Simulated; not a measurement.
**SiC (F-43m): Si_C, q = −2**

Aim: the structure, spin and electronic states of Si_C in SiC (F-43m) with charge −2. The model is a cell of 54 host atoms with 1 C taken out and 1 Si put in.

Program: an electronic-structure code. Level of theory: plane-wave PAW DFT, r2SCAN; relaxation and single points of a defect supercell at fixed charge in a uniform background. Results are calculated unless marked as measured.

### 1. Starting point

The cell holds 54 atoms: 28 Si and 26 C. Cell: a = 9.242 Å, b = 9.242 Å, c = 9.242 Å, α = 60.0°, β = 60.0°, γ = 60.0°. It derives from SiC (space group F-43m). Nearest the centre at fractional (0.417, 0.417, 0.417): Si28 at 0.00 Å, Si29 at 1.89 Å, Si33 at 1.89 Å, Si45 at 1.89 Å, Si27 at 1.89 Å, C46 at 3.08 Å, C34 at 3.08 Å, C16 at 3.08 Å. The cell carries charge −2.

Known beforehand: the electronic dielectric constant, 7.06, and the static one, 10.43, computed on the host (DFPT, PBEsol, on the r2SCAN cell), and a cell off the functional's own equilibrium shifts the ionic part.

The cell's shortest repeat is 9.2 Å.

The run is spin-polarised, with the moment locked to 2 μB.

### 2. Geometry, r2SCAN

Each atom starts 0.05 Å or so off its site in a random direction: a symmetric start keeps its symmetry, and would miss off-centre moves and Jahn–Teller distortions. Forces are taken on a 2×2×2 shifted mesh. The cell holds 2 electrons more than the neutral one, with a uniform background that keeps it neutral on the whole. The moment is locked at 2 μB to get this spin state; other moments, where tried, are runs of their own.

qm2_M2.relax/input.yaml

```yaml
crystal:
  lattice:
    - [0.0, 6.53488873, 6.53488873]
    - [6.53488873, 0.0, 6.53488873]
    - [6.53488873, 6.53488873, 0.0]
  atoms:
    - { symbol: Si, position: [0.0, 0.0, 0.0] }
    - { symbol: C, position: [0.08333333, 0.08333333, 0.08333333] }
    - { symbol: Si, position: [0.0, 0.0, 0.33333333] }
    - { symbol: C, position: [0.08333333, 0.08333333, 0.41666667] }
    - { symbol: Si, position: [0.0, 0.0, 0.66666667] }
    - { symbol: C, position: [0.08333333, 0.08333333, 0.75] }
    - { symbol: Si, position: [0.0, 0.33333333, 0.0] }
    - { symbol: C, position: [0.08333333, 0.41666667, 0.08333333] }
    - { symbol: Si, position: [0.0, 0.33333333, 0.33333333] }
    - { symbol: C, position: [0.08333333, 0.41666667, 0.41666667] }
    - { symbol: Si, position: [0.0, 0.33333333, 0.66666667] }
    - { symbol: C, position: [0.08333333, 0.41666667, 0.75] }
    - { symbol: Si, position: [0.0, 0.66666667, 0.0] }
    - { symbol: C, position: [0.08333333, 0.75, 0.08333333] }
    - { symbol: Si, position: [0.0, 0.66666667, 0.33333333] }
    - { symbol: C, position: [0.08333333, 0.75, 0.41666667] }
    - { symbol: Si, position: [0.0, 0.66666667, 0.66666667] }
    - { symbol: C, position: [0.08333333, 0.75, 0.75] }
    - { symbol: Si, position: [0.33333333, 0.0, 0.0] }
    - { symbol: C, position: [0.41666667, 0.08333333, 0.08333333] }
    - { symbol: Si, position: [0.33333333, 0.0, 0.33333333] }
    - { symbol: C, position: [0.41666667, 0.08333333, 0.41666667] }
    - { symbol: Si, position: [0.33333333, 0.0, 0.66666667] }
    - { symbol: C, position: [0.41666667, 0.08333333, 0.75] }
    - { symbol: Si, position: [0.33333333, 0.33333333, 0.0] }
    - { symbol: C, position: [0.41666667, 0.41666667, 0.08333333] }
    - { symbol: Si, position: [0.33333333, 0.33333333, 0.33333333] }
    - { symbol: Si, position: [0.41666667, 0.41666667, 0.41666667] }
    - { symbol: Si, position: [0.33333333, 0.33333333, 0.66666667] }
    - { symbol: C, position: [0.41666667, 0.41666667, 0.75] }
    - { symbol: Si, position: [0.33333333, 0.66666667, 0.0] }
    - { symbol: C, position: [0.41666667, 0.75, 0.08333333] }
    - { symbol: Si, position: [0.33333333, 0.66666667, 0.33333333] }
    - { symbol: C, position: [0.41666667, 0.75, 0.41666667] }
    - { symbol: Si, position: [0.33333333, 0.66666667, 0.66666667] }
    - { symbol: C, position: [0.41666667, 0.75, 0.75] }
    - { symbol: Si, position: [0.66666667, 0.0, 0.0] }
    - { symbol: C, position: [0.75, 0.08333333, 0.08333333] }
    - { symbol: Si, position: [0.66666667, 0.0, 0.33333333] }
    - { symbol: C, position: [0.75, 0.08333333, 0.41666667] }
    - { symbol: Si, position: [0.66666667, 0.0, 0.66666667] }
    - { symbol: C, position: [0.75, 0.08333333, 0.75] }
    - { symbol: Si, position: [0.66666667, 0.33333333, 0.0] }
    - { symbol: C, position: [0.75, 0.41666667, 0.08333333] }
    - { symbol: Si, position: [0.66666667, 0.33333333, 0.33333333] }
    - { symbol: C, position: [0.75, 0.41666667, 0.41666667] }
    - { symbol: Si, position: [0.66666667, 0.33333333, 0.66666667] }
    - { symbol: C, position: [0.75, 0.41666667, 0.75] }
    - { symbol: Si, position: [0.66666667, 0.66666667, 0.0] }
    - { symbol: C, position: [0.75, 0.75, 0.08333333] }
    - { symbol: Si, position: [0.66666667, 0.66666667, 0.33333333] }
    - { symbol: C, position: [0.75, 0.75, 0.41666667] }
    - { symbol: Si, position: [0.66666667, 0.66666667, 0.66666667] }
    - { symbol: C, position: [0.75, 0.75, 0.75] }
  host:
    repeats: [3, 3, 3]
    atoms:
      - { symbol: Si, position: [0.0, 0.0, 0.0] }
      - { symbol: C, position: [0.25, 0.25, 0.25] }
total_charge: -2
basis:
  ecutwfc: 500
  xc_grid: 2
hamiltonian:
  xc: r2scan
  pseudopotentials: { kind: paw, paw: { folder: soft_1 } }
kpoints:
  mp_grid: { grid: [2, 2, 2], shift: [0.5, 0.5, 0.5] }
magnetization:
  spin_polarized: true
  initial_magnetization: 2
  spin_locking: { lock_magnetization: hard }
scf:
  occupations: { method: fixed }
  max_iter: 100
output:
  forces: true
  charged_corrections:
    epsilon: 7.06
    static_epsilon: 10.43
    defect_position: [0.416667, 0.416667, 0.416667]
relax:
  f_tol: 0.02
  max_steps: 80
  random_displacement: { amplitude: 0.05, seed: 5668 }
checkpoint:
  write: "../qm2_M2.relax.run"
  compress: false
  write_wavefunctions: true
  write_every: 100000
```

Launch:

```bash
> dft run input.yaml --threads 4 --pin off --max-ram 7536MiB --backend cpu --events-out ev --progress --plain --runs-dir out
```

Numbers of over 12 decimals in the logs are rounded to 6 here.

The program printed:

```text
[... repeated set-up lines and file paths are left out, and long positions are rounded to six places ...]
Warning: This run holds its total moment fixed (magnetization.spin_locking.lock_magnetization: hard) and mixes its density by anderson or broyden (scf.mixing.algorithm, typed or taken by auto). [...]
Engine: dft, aarch64-unknown-linux-gnu
Pseudopotentials: kind: paw
Pseudopotential: Si, paw, valence charge 4, recommended cutoff 500 eV (meta_gga), soft_1/Si.paw
Pseudopotential: C, paw, valence charge 4, recommended cutoff 500 eV (meta_gga), soft_1/C.paw
Functional definition: r2SCAN
  parameter k0 = 0.174
  parameter k1 = 0.065
  parameter a1 = 4.9479
  exchange = r2scan_x(k0 = k0, k1 = k1, a1 = a1)
  correlation = r2scan_c
Crystal: 54 atoms, lattice volume = 558.142 Å³
Basis set: ecut = 500 eV, 14163 PW (Γ), exchange–correlation on 144×144×144 points (8 copies of the dense FFT grid, shifted against one another)
Bands: 164, of which v1, the nominal top of the filled ones, is band 109 counted from 1 (108 counted from 0)
Symmetry: 1 space group operations
k-points: 4 of 8 (time reversal used)
Non-local potential: Si, projectors of the file, l = 0: 2, l = 1: 2, l = 2: 1
Non-local potential: C, projectors of the file, l = 0: 2, l = 1: 2, l = 2: 1
PAW form: soft (Blöchl's): semilocal exchange-correlation on the pseudo side does not see the compensation charge
PAW frozen core: Si, regenerated for the run's functional (the file was generated under x = pbe(κ = 0.804, μ = 0.219515), c = pbe(β = 0.066725))
PAW frozen core: C, regenerated for the run's functional (the file was generated under x = pbe(κ = 0.804, μ = 0.219515), c = pbe(β = 0.066725))
PAW one-centre angular grid: Si, 302 points (default); XC on 160 Gauss nodes
PAW one-centre angular grid: C, 302 points (default); XC on 219 of its mesh's 2255 points in the sphere
Initial density: superposition of atomic densities (chi_scale 0.1, normalization cell)
Starting moments: Σ|m| = 2 μB on 54 of 54 sites
Initial wavefunctions: pseudopotential atomic-orbital guess
Functional: x = r2scan, c = r2scan; τ floored in thin density (d = 2e-4 eV/Å³)
SCF iter   1: F=—  HF=-24450.592858 eV  |F-HF|=—  |Δ(HF+E_count)|=         —  Δρ=7.00e-2 (↑6.83e-2 ↓7.00e-2)  dr2=1.31e2  dr2_τ=3.59e0  dr2_m=3.55e-2  M=2.000 μB ∫|m|=2.000 μB  β_m=1.20  ethr=3.10e-3  ⟨swp⟩=5.8  Hψ=4631  notcnv=0  defer=410
preconditioner: auto → Resta (q_TF=auto, 2.333 Å⁻¹)  ε∞=3.9  [insulator: Δε(μ)=0.068 eV  Ē_g=13.583 eV  n_scr=112 (ndim 8)  ℏωp=23.2 eV  f_vac=0.000  ε∞_Penn≈3.9]
spin=Collinear: Resta preconditioning applied to the charge; magnetization (m = ρ↑ − ρ↓) channel mixes plain (no charge-response kernel on spin).
SCF iter   2: F=—  HF=-24426.022287 eV  |F-HF|=—  |Δ(HF+E_count)|=    2.46e1  Δρ=4.10e-2 (↑4.08e-2 ↓4.10e-2)  dr2=4.41e1  dr2_τ=1.72e-1  dr2_m=1.57e-3  M=2.000 μB ∫|m|=2.035 μB  β_m=1.20  ethr=3.10e-3  ⟨swp⟩=3.0  Hψ=2313  notcnv=0  defer=417  κ⁻¹=1.0e0(r=1)
SCF iter   3: F=—  HF=-24417.769406 eV  |F-HF|=—  |Δ(HF+E_count)|=    8.25e0  Δρ=1.56e-2 (↑1.56e-2 ↓1.55e-2)  dr2=3.77e0  dr2_τ=1.66e-2  dr2_m=1.39e-3  M=2.000 μB ∫|m|=2.087 μB  β_m=1.20  ethr=3.10e-3  ⟨swp⟩=3.0  Hψ=2090  notcnv=0  defer=410  κ⁻¹=6.5e-2(r=2)
SCF iter   4: F=—  HF=-24418.106098 eV  |F-HF|=—  |Δ(HF+E_count)|=   3.37e-1  Δρ=1.01e-2 (↑1.01e-2 ↓1.01e-2)  dr2=1.30e0  dr2_τ=6.90e-3  dr2_m=2.02e-4  M=2.000 μB ∫|m|=2.060 μB  β_m=1.20  ethr=1.73e-3  ⟨swp⟩=3.0  Hψ=1926  notcnv=0  defer=418  κ⁻¹=3.9e-3(r=3)
SCF iter   5: F=—  HF=-24418.299236 eV  |F-HF|=—  |Δ(HF+E_count)|=   1.93e-1  Δρ=1.26e-3 (↑1.26e-3 ↓1.21e-3)  dr2=3.09e-2  dr2_τ=3.57e-4  dr2_m=5.35e-4  M=2.000 μB ∫|m|=2.033 μB  β_m=1.20  ethr=5.96e-4  ⟨swp⟩=2.9  Hψ=1713  notcnv=0  defer=418  κ⁻¹=1.4e-4(r=4)
SCF iter   6: F=—  HF=-24418.308396 eV  |F-HF|=—  |Δ(HF+E_count)|=   9.16e-3  Δρ=6.70e-4 (↑6.70e-4 ↓6.70e-4)  dr2=8.49e-3  dr2_τ=4.60e-5  dr2_m=3.39e-5  M=2.000 μB ∫|m|=2.044 μB  β_m=1.20  ethr=1.42e-5  ⟨swp⟩=3.2  Hψ=1809  notcnv=0  defer=424  κ⁻¹=4.0e-5(r=5)
SCF iter   7: F=—  HF=-24418.308707 eV  |F-HF|=—  |Δ(HF+E_count)|=   3.11e-4  Δρ=4.25e-4 (↑4.19e-4 ↓4.25e-4)  dr2=2.42e-3  dr2_τ=1.78e-5  dr2_m=6.12e-6  M=2.000 μB ∫|m|=2.045 μB  β_m=1.20  ethr=3.90e-6  ⟨swp⟩=2.5  Hψ=2071  notcnv=0  defer=424  κ⁻¹=1.7e-5(r=6)
SCF iter   8: F=—  HF=-24418.309495 eV  |F-HF|=—  |Δ(HF+E_count)|=   7.88e-4  Δρ=1.46e-4 (↑1.43e-4 ↓1.46e-4)  dr2=2.83e-4  dr2_τ=2.27e-6  dr2_m=2.94e-6  M=2.000 μB ∫|m|=2.043 μB  β_m=1.20  ethr=1.11e-6  ⟨swp⟩=2.0  Hψ=1598  notcnv=0  defer=424  κ⁻¹=1.8e-6(r=7)
SCF iter   9: F=—  HF=-24418.309625 eV  |F-HF|=—  |Δ(HF+E_count)|=   1.31e-4  Δρ=5.88e-5 (↑5.71e-5 ↓5.88e-5)  dr2=6.01e-5  dr2_τ=4.95e-7  dr2_m=5.75e-7  M=2.000 μB ∫|m|=2.043 μB  β_m=1.20  ethr=1.30e-7  ⟨swp⟩=2.0  Hψ=1581  notcnv=0  defer=424  κ⁻¹=5.8e-7(r=8)
SCF iter  10: F=—  HF=-24418.309643 eV  |F-HF|=—  |Δ(HF+E_count)|=   1.81e-5  Δρ=2.04e-5 (↑2.01e-5 ↓2.04e-5)  dr2=7.52e-6  dr2_τ=4.75e-8  dr2_m=1.23e-7  M=2.000 μB ∫|m|=2.043 μB  β_m=1.20  ethr=4.59e-9  ⟨swp⟩=2.6  Hψ=4251  notcnv=0  κ⁻¹=2.0e-7(r=8)
SCF iter  11: F=-24418.309643 eV  HF=-24418.309644 eV  |F-HF|=5.04e-7  |Δ(HF+E_count)|=   3.12e-7  Δρ=1.05e-5 (↑1.03e-5 ↓1.05e-5)  dr2=2.26e-6  dr2_τ=8.18e-9  dr2_m=1.64e-8  M=2.000 μB ∫|m|=2.043 μB  ethr=3.45e-9  ⟨swp⟩=3.5  Hψ=2995  notcnv=0
SCF 1 converged in 11 iterations: F = -24418.309643 eV  dr2 = 2.26e-6
  greatest PAW one-centre occupation: 0.773 electrons in one spin orbital (limit 2), on the Si atom at site 27 (counted from 0), in its partial waves of l = 0
relax step   1: F+E_penalty+E_count = -24418.30964326 eV  Δ(F+E_penalty+E_count) = +0.000e0 eV  max|allowed force component| = 7.319e0 eV/Å  Δτ_max = 0.0000 Å  (11 SCF iters, dr2 threshold 1.00e-5 eV, accepted)
[... the SCF cycles and remarks between the steps are left out from here to the last step ...]
relax step   2: F+E_penalty+E_count = -24423.42711093 eV  Δ(F+E_penalty+E_count) = -5.117e0 eV  max|allowed force component| = 1.888e0 eV/Å  Δτ_max = 0.1968 Å  (8 SCF iters, dr2 threshold 1.00e-4 eV, accepted)
relax step   3: F+E_penalty+E_count = -24424.13801749 eV  Δ(F+E_penalty+E_count) = -7.109e-1 eV  max|allowed force component| = 4.482e-1 eV/Å  Δτ_max = 0.0907 Å  (7 SCF iters, dr2 threshold 1.00e-4 eV, accepted)
relax step   4: F+E_penalty+E_count = -24424.10070638 eV  Δ(F+E_penalty+E_count) = +3.731e-2 eV  max|allowed force component| = 4.228e-1 eV/Å  Δτ_max = 0.0918 Å  (9 SCF iters, dr2 threshold 1.26e-5 eV, rejected (line search))
relax step   5: F+E_penalty+E_count = -24424.16709547 eV  Δ(F+E_penalty+E_count) = -2.908e-2 eV  max|allowed force component| = 1.601e-1 eV/Å  Δτ_max = 0.0375 Å  (13 SCF iters, accepted)
relax step   6: F+E_penalty+E_count = -24424.17031804 eV  Δ(F+E_penalty+E_count) = -3.223e-3 eV  max|allowed force component| = 6.901e-2 eV/Å  Δτ_max = 0.0094 Å  (8 SCF iters, dr2 threshold 1.60e-6 eV, accepted)
relax step   7: F+E_penalty+E_count = -24424.17101547 eV  Δ(F+E_penalty+E_count) = -6.974e-4 eV  max|allowed force component| = 1.136e-2 eV/Å  Δτ_max = 0.0030 Å  (7 SCF iters, dr2 threshold 6.08e-7 eV, accepted)
iter 1 solved again at ethr=2.69e-11 eV; its pass at ethr=3.10e-3 eV (dr2=5.86e-8 eV) is discarded
SCF iter   1: F=—  HF=-24424.171015 eV  |F-HF|=—  |Δ(HF+E_count)|=         —  Δρ=1.67e-6 (↑1.67e-6 ↓1.47e-6)  dr2=5.86e-8  dr2_τ=1.36e-10  dr2_m=2.81e-10  M=2.000 μB ∫|m|=2.030 μB  β_m=1.20  ethr=2.69e-11  ⟨swp⟩=1.0  Hψ=3088  notcnv=0  defer=402
SCF iter   2: F=-24424.171015 eV  HF=-24424.171015 eV  |F-HF|=1.13e-8  |Δ(HF+E_count)|=   1.14e-8  Δρ=1.26e-6 (↑1.26e-6 ↓1.18e-6)  dr2=3.59e-8  dr2_τ=7.86e-11  dr2_m=3.90e-11  M=2.000 μB ∫|m|=2.030 μB  ethr=2.69e-11  ⟨swp⟩=2.0  Hψ=3017  notcnv=0
SCF 8 converged in 2 iterations: F = -24424.171015 eV  dr2 = 3.59e-8
relax step   8: F+E_penalty+E_count = -24424.17101548 eV  Δ(F+E_penalty+E_count) = -1.049e-8 eV  max|allowed force component| = 1.137e-2 eV/Å  Δτ_max = 0.0000 Å  (2 SCF iters, accepted)
NSCF: frozen V_eff on 4 k-points
the band table was solved once a step of the walk had ended and its energy, with any forces and stress, was formed, with the checks that follow a solve (7492 applications of the Hamiltonian). They found nothing against the state; [...]
iter 1 solved again at ethr=1.64e-11 eV; its pass at ethr=3.10e-3 eV (dr2=3.58e-8 eV) is discarded
SCF iter   1: F=—  HF=-24424.171015 eV  |F-HF|=—  |Δ(HF+E_count)|=         —  Δρ=1.26e-6 (↑1.26e-6 ↓1.18e-6)  dr2=3.57e-8  dr2_τ=7.87e-11  dr2_m=3.91e-11  M=2.000 μB ∫|m|=2.030 μB  β_m=1.20  ethr=1.64e-11  ⟨swp⟩=1.0  Hψ=3656  notcnv=0
SCF iter   2: F=-24424.171015 eV  HF=-24424.171015 eV  |F-HF|=9.05e-9  |Δ(HF+E_count)|=   7.94e-9  Δρ=9.98e-7 (↑9.98e-7 ↓9.35e-7)  dr2=2.24e-8  dr2_τ=4.78e-11  dr2_m=1.30e-11  M=2.000 μB ∫|m|=2.030 μB  ethr=1.64e-11  ⟨swp⟩=3.0  Hψ=2494  notcnv=0
SCF 9 converged in 2 iterations: F = -24424.171015 eV  dr2 = 2.24e-8
NSCF: frozen V_eff on 4 k-points
the band table was solved once a step of the walk had ended and its energy, with any forces and stress, was formed, with the checks that follow a solve (4934 applications of the Hamiltonian). They found nothing against the state; [...]
SCF converged after 2 iterations
Stability not checked: this state was not tested for a lower state beside it, because the mixer in use, unlike msr1, does not test its closes by its own steps (another_mixer; see scf.mixing.algorithm and scf.lower_state_search)
Magnetization: 2.0000 μB (110.0000 up, 108.0000 down)
Absolute magnetization: 2.0315 μB (∫|ρ↑−ρ↓|, with the PAW one-centre terms)
Spin contamination: 0.0044 ħ² per cell (⟨S²⟩ above its minimum at these occupations)
Per-site moments (μB) at R_I (Å): [(0.00921803, 0.777702), (0.00974683, 0.779387), (0.00874209, 0.760885), [... 51 left out ...]
Free energy (F): -24424.171015 eV
Harris-Foulkes:  -24424.171015 eV  (|F-HF|=9.05e-9)
Internal energy: -24424.171015 eV  (E = F + TS)
E sigma→0 (E₀):  -24424.171015 eV
Fermi energy:    12.180472 (↑ 12.660704, ↓ 10.145233) eV
--- Per-component energies (eV) ---
  E_band       = 738.585317
  E_kinetic    = 3627.948228
  E_local      = -2511.264159  (includes V_loc(G=0)·N_el)
  E_nonlocal   = 1204.162277
  E_hartree    = 866.287264
  E_xc         = -2776.532965
  E_vxc        = -3212.960879  (∫ρ·V_xc dr)
  E_paw        = -17159.063369  (= ΣΔE_a)
  E_vpaw       = -251.206917  (= ΣTr[D̂ρ^β])
  E_aug_tail   = 0.000407  (compensation charges beyond the density's cutoff)
  E_vtau       = 149.331935  (kinetic-family band-sum trace: ∫τ·v_τ [+ j·A + Jᵃ·Aᵃ] dr)
  E_ewald      = -7672.924451
  E_core_change = -2.784248  (= ΣΔE_core)
  E_smearing   = -0.000000  (= −TS)
  E_closure    = 0.000000  (closes the sum)
  E_deformation_potential = -36.618831  (in the stress; not in F)
  Σ components = -24424.171015   (vs F -24424.171015, Δ=0.00e0)
--- Forces (eV/Å), atoms counted from 1 ---
  atom   1  Si     0.00068312    -0.00023991     0.00142193
  atom   2  C      0.00080223    -0.00153009     0.00114798
  [... 9 atoms left out ...]
  atom  12  C      0.00316994    -0.00161335     0.00065120
  [... 3 atoms left out ...]
  atom  16  C      0.00133067     0.00159027     0.00208434
  [... 10 atoms left out ...]
  atom  27  Si     0.00065898    -0.00390073    -0.00329651
  atom  28  Si     0.00455408    -0.00459762     0.00724692
  atom  29  Si     0.00223965    -0.00375111     0.00370397
  atom  30  C     -0.00178842    -0.00003285     0.00352297
  [... 2 atoms left out ...]
  atom  33  Si    -0.00617947     0.00955214    -0.01136602
  atom  34  C      0.00386477    -0.00053176     0.00212909
  [... 10 atoms left out ...]
  atom  45  Si     0.00528800    -0.00468406    -0.00032213
  atom  46  C      0.00242246     0.00302057    -0.00217305
  [... 8 atoms left out ...]
  max |Σ_I F_I| component: 2.55e-3 eV/Å
--- Charged-cell corrections in eV (Makov–Payne, q = -2.000 e, ε = 10.430) ---
  F (periodic)     = -24424.171015  (uncorrected; the corrections below are reported, never added to it)
  E_corr1          = +0.968625  (monopole, q²α_M/2εL)
  F Makov-Payne    = -24423.202391  (F + E_corr1; no measured alignment; for a localised charge, not one spread in a band: unchecked)
  no potential alignment in this run, which stands beside a crystal: run the host's input off dft write-host-input, and read the two finished runs by dft place-levels (neither reads a slab, a wire or a sheet, whose cell leaves a vacuum)
--- Band table (eV; the first three rows and the last of 8) ---
  k-point 0 ↑: bands = ["-6.6925", "-5.6054", "-4.9541", "-4.9523", [... 156 left out ...] "18.3076", "18.3418", "18.3435", "18.5898"]
  k-point 1 ↑: bands = ["-6.3305", "-5.9574", "-5.5850", "-5.2831", [... 156 left out ...] "18.1792", "18.2281", "18.2790", "18.3567"]
  [... further k-points left out ...]
--- Relaxed structure (8 steps of the walk, 7 accepted, 0 SCFs on fresh bases) ---
  F+E_penalty+E_count = -24424.17101548 eV   max|allowed force component| = 1.137e-2 eV/Å
  atoms:
    - { symbol: Si, position: [-0.000467, -0.000199, 0.000519] }
    - { symbol: C, position: [0.082885, 0.083500, 0.083936] }
    [... 9 atoms left out ...]
    - { symbol: C, position: [0.076755, 0.417368, 0.755864] }
    [... 3 atoms left out ...]
    - { symbol: C, position: [0.076993, 0.755542, 0.417411] }
    [... 10 atoms left out ...]
    - { symbol: Si, position: [0.320573, 0.321228, 0.321616] }
    - { symbol: Si, position: [0.415479, 0.415382, 0.416375] }
    - { symbol: Si, position: [0.322107, 0.323238, 0.699060] }
    - { symbol: C, position: [0.416404, 0.417143, 0.756242] }
    [... 2 atoms left out ...]
    - { symbol: Si, position: [0.322641, 0.697832, 0.323747] }
    - { symbol: C, position: [0.416309, 0.756079, 0.417302] }
    [... 10 atoms left out ...]
    - { symbol: Si, position: [0.698244, 0.323106, 0.323114] }
    - { symbol: C, position: [0.755131, 0.417157, 0.417530] }
    [... 8 atoms left out ...]
```

Wall time 8 min (4 threads of Arm Neoverse V1, shared host); peak memory 3.3 GiB.

The steps of the relaxation:

```
step  energy less that of the first step (eV)  largest force component (eV/Å)
   1                                   0.0000                          7.3188
   2                                  -5.1175                          1.8884
   3                                  -5.8284                          0.4482
   4                                  -5.7911                          0.4228
   5                                  -5.8575                          0.1601
   6                                  -5.8607                          0.0690
   7                                  -5.8614                          0.0114
   8                                  -5.8614                          0.0114
```

Relaxation step 4 was tried and not accepted.

The atoms that moved most (Å, from the sites as typed, ahead of the random displacement, the mean shift of all atoms taken out):

```
atom      dx      dy      dz  length
Si27  -0.161  -0.160  -0.161   0.278
Si45  -0.139   0.139   0.141   0.242
Si29   0.141   0.138  -0.137   0.240
Si33   0.136  -0.133   0.136   0.233
 C10   0.015  -0.039  -0.038   0.056
 C26  -0.038  -0.039   0.015   0.056
 C34   0.039   0.002   0.039   0.055
 C30   0.039   0.039   0.003   0.055
```

The largest force component ends at 0.0114 eV/Å, within the tolerance of 0.02 eV/Å. The energy fell by 5.86 eV, counted from the randomly displaced start.

Neighbours of Si28 at the end:

```
atom  distance (Å)
Si33         2.131
Si29         2.133
Si45         2.134
Si27         2.142
 C22         3.112
 C26         3.117
 C10         3.118
 C40         3.127
 C24         3.127
 C44         3.133
 C12         3.134
 C32         3.134
 C16         3.136
 C46         3.153
 C30         3.153
 C34         3.157
```

[end of part 1 of 2]

[Logs are printed without paths, hosts, clocks, repeated set-up lines and the standing remarks that a program may print on its own settings, such as how far it seeks lower states.]

[Hosts, paths, dates, database ids (printed as entryN), source tags and the programs' standing remarks are cut or masked in the printed files.]

[A defect's name tells the site on which it was built; relaxed atoms can leave that site.]

[For some hosts the program warned that the k-mesh of the response run may be too coarse for force constants and the static dielectric constant; such warnings are not shown here.]
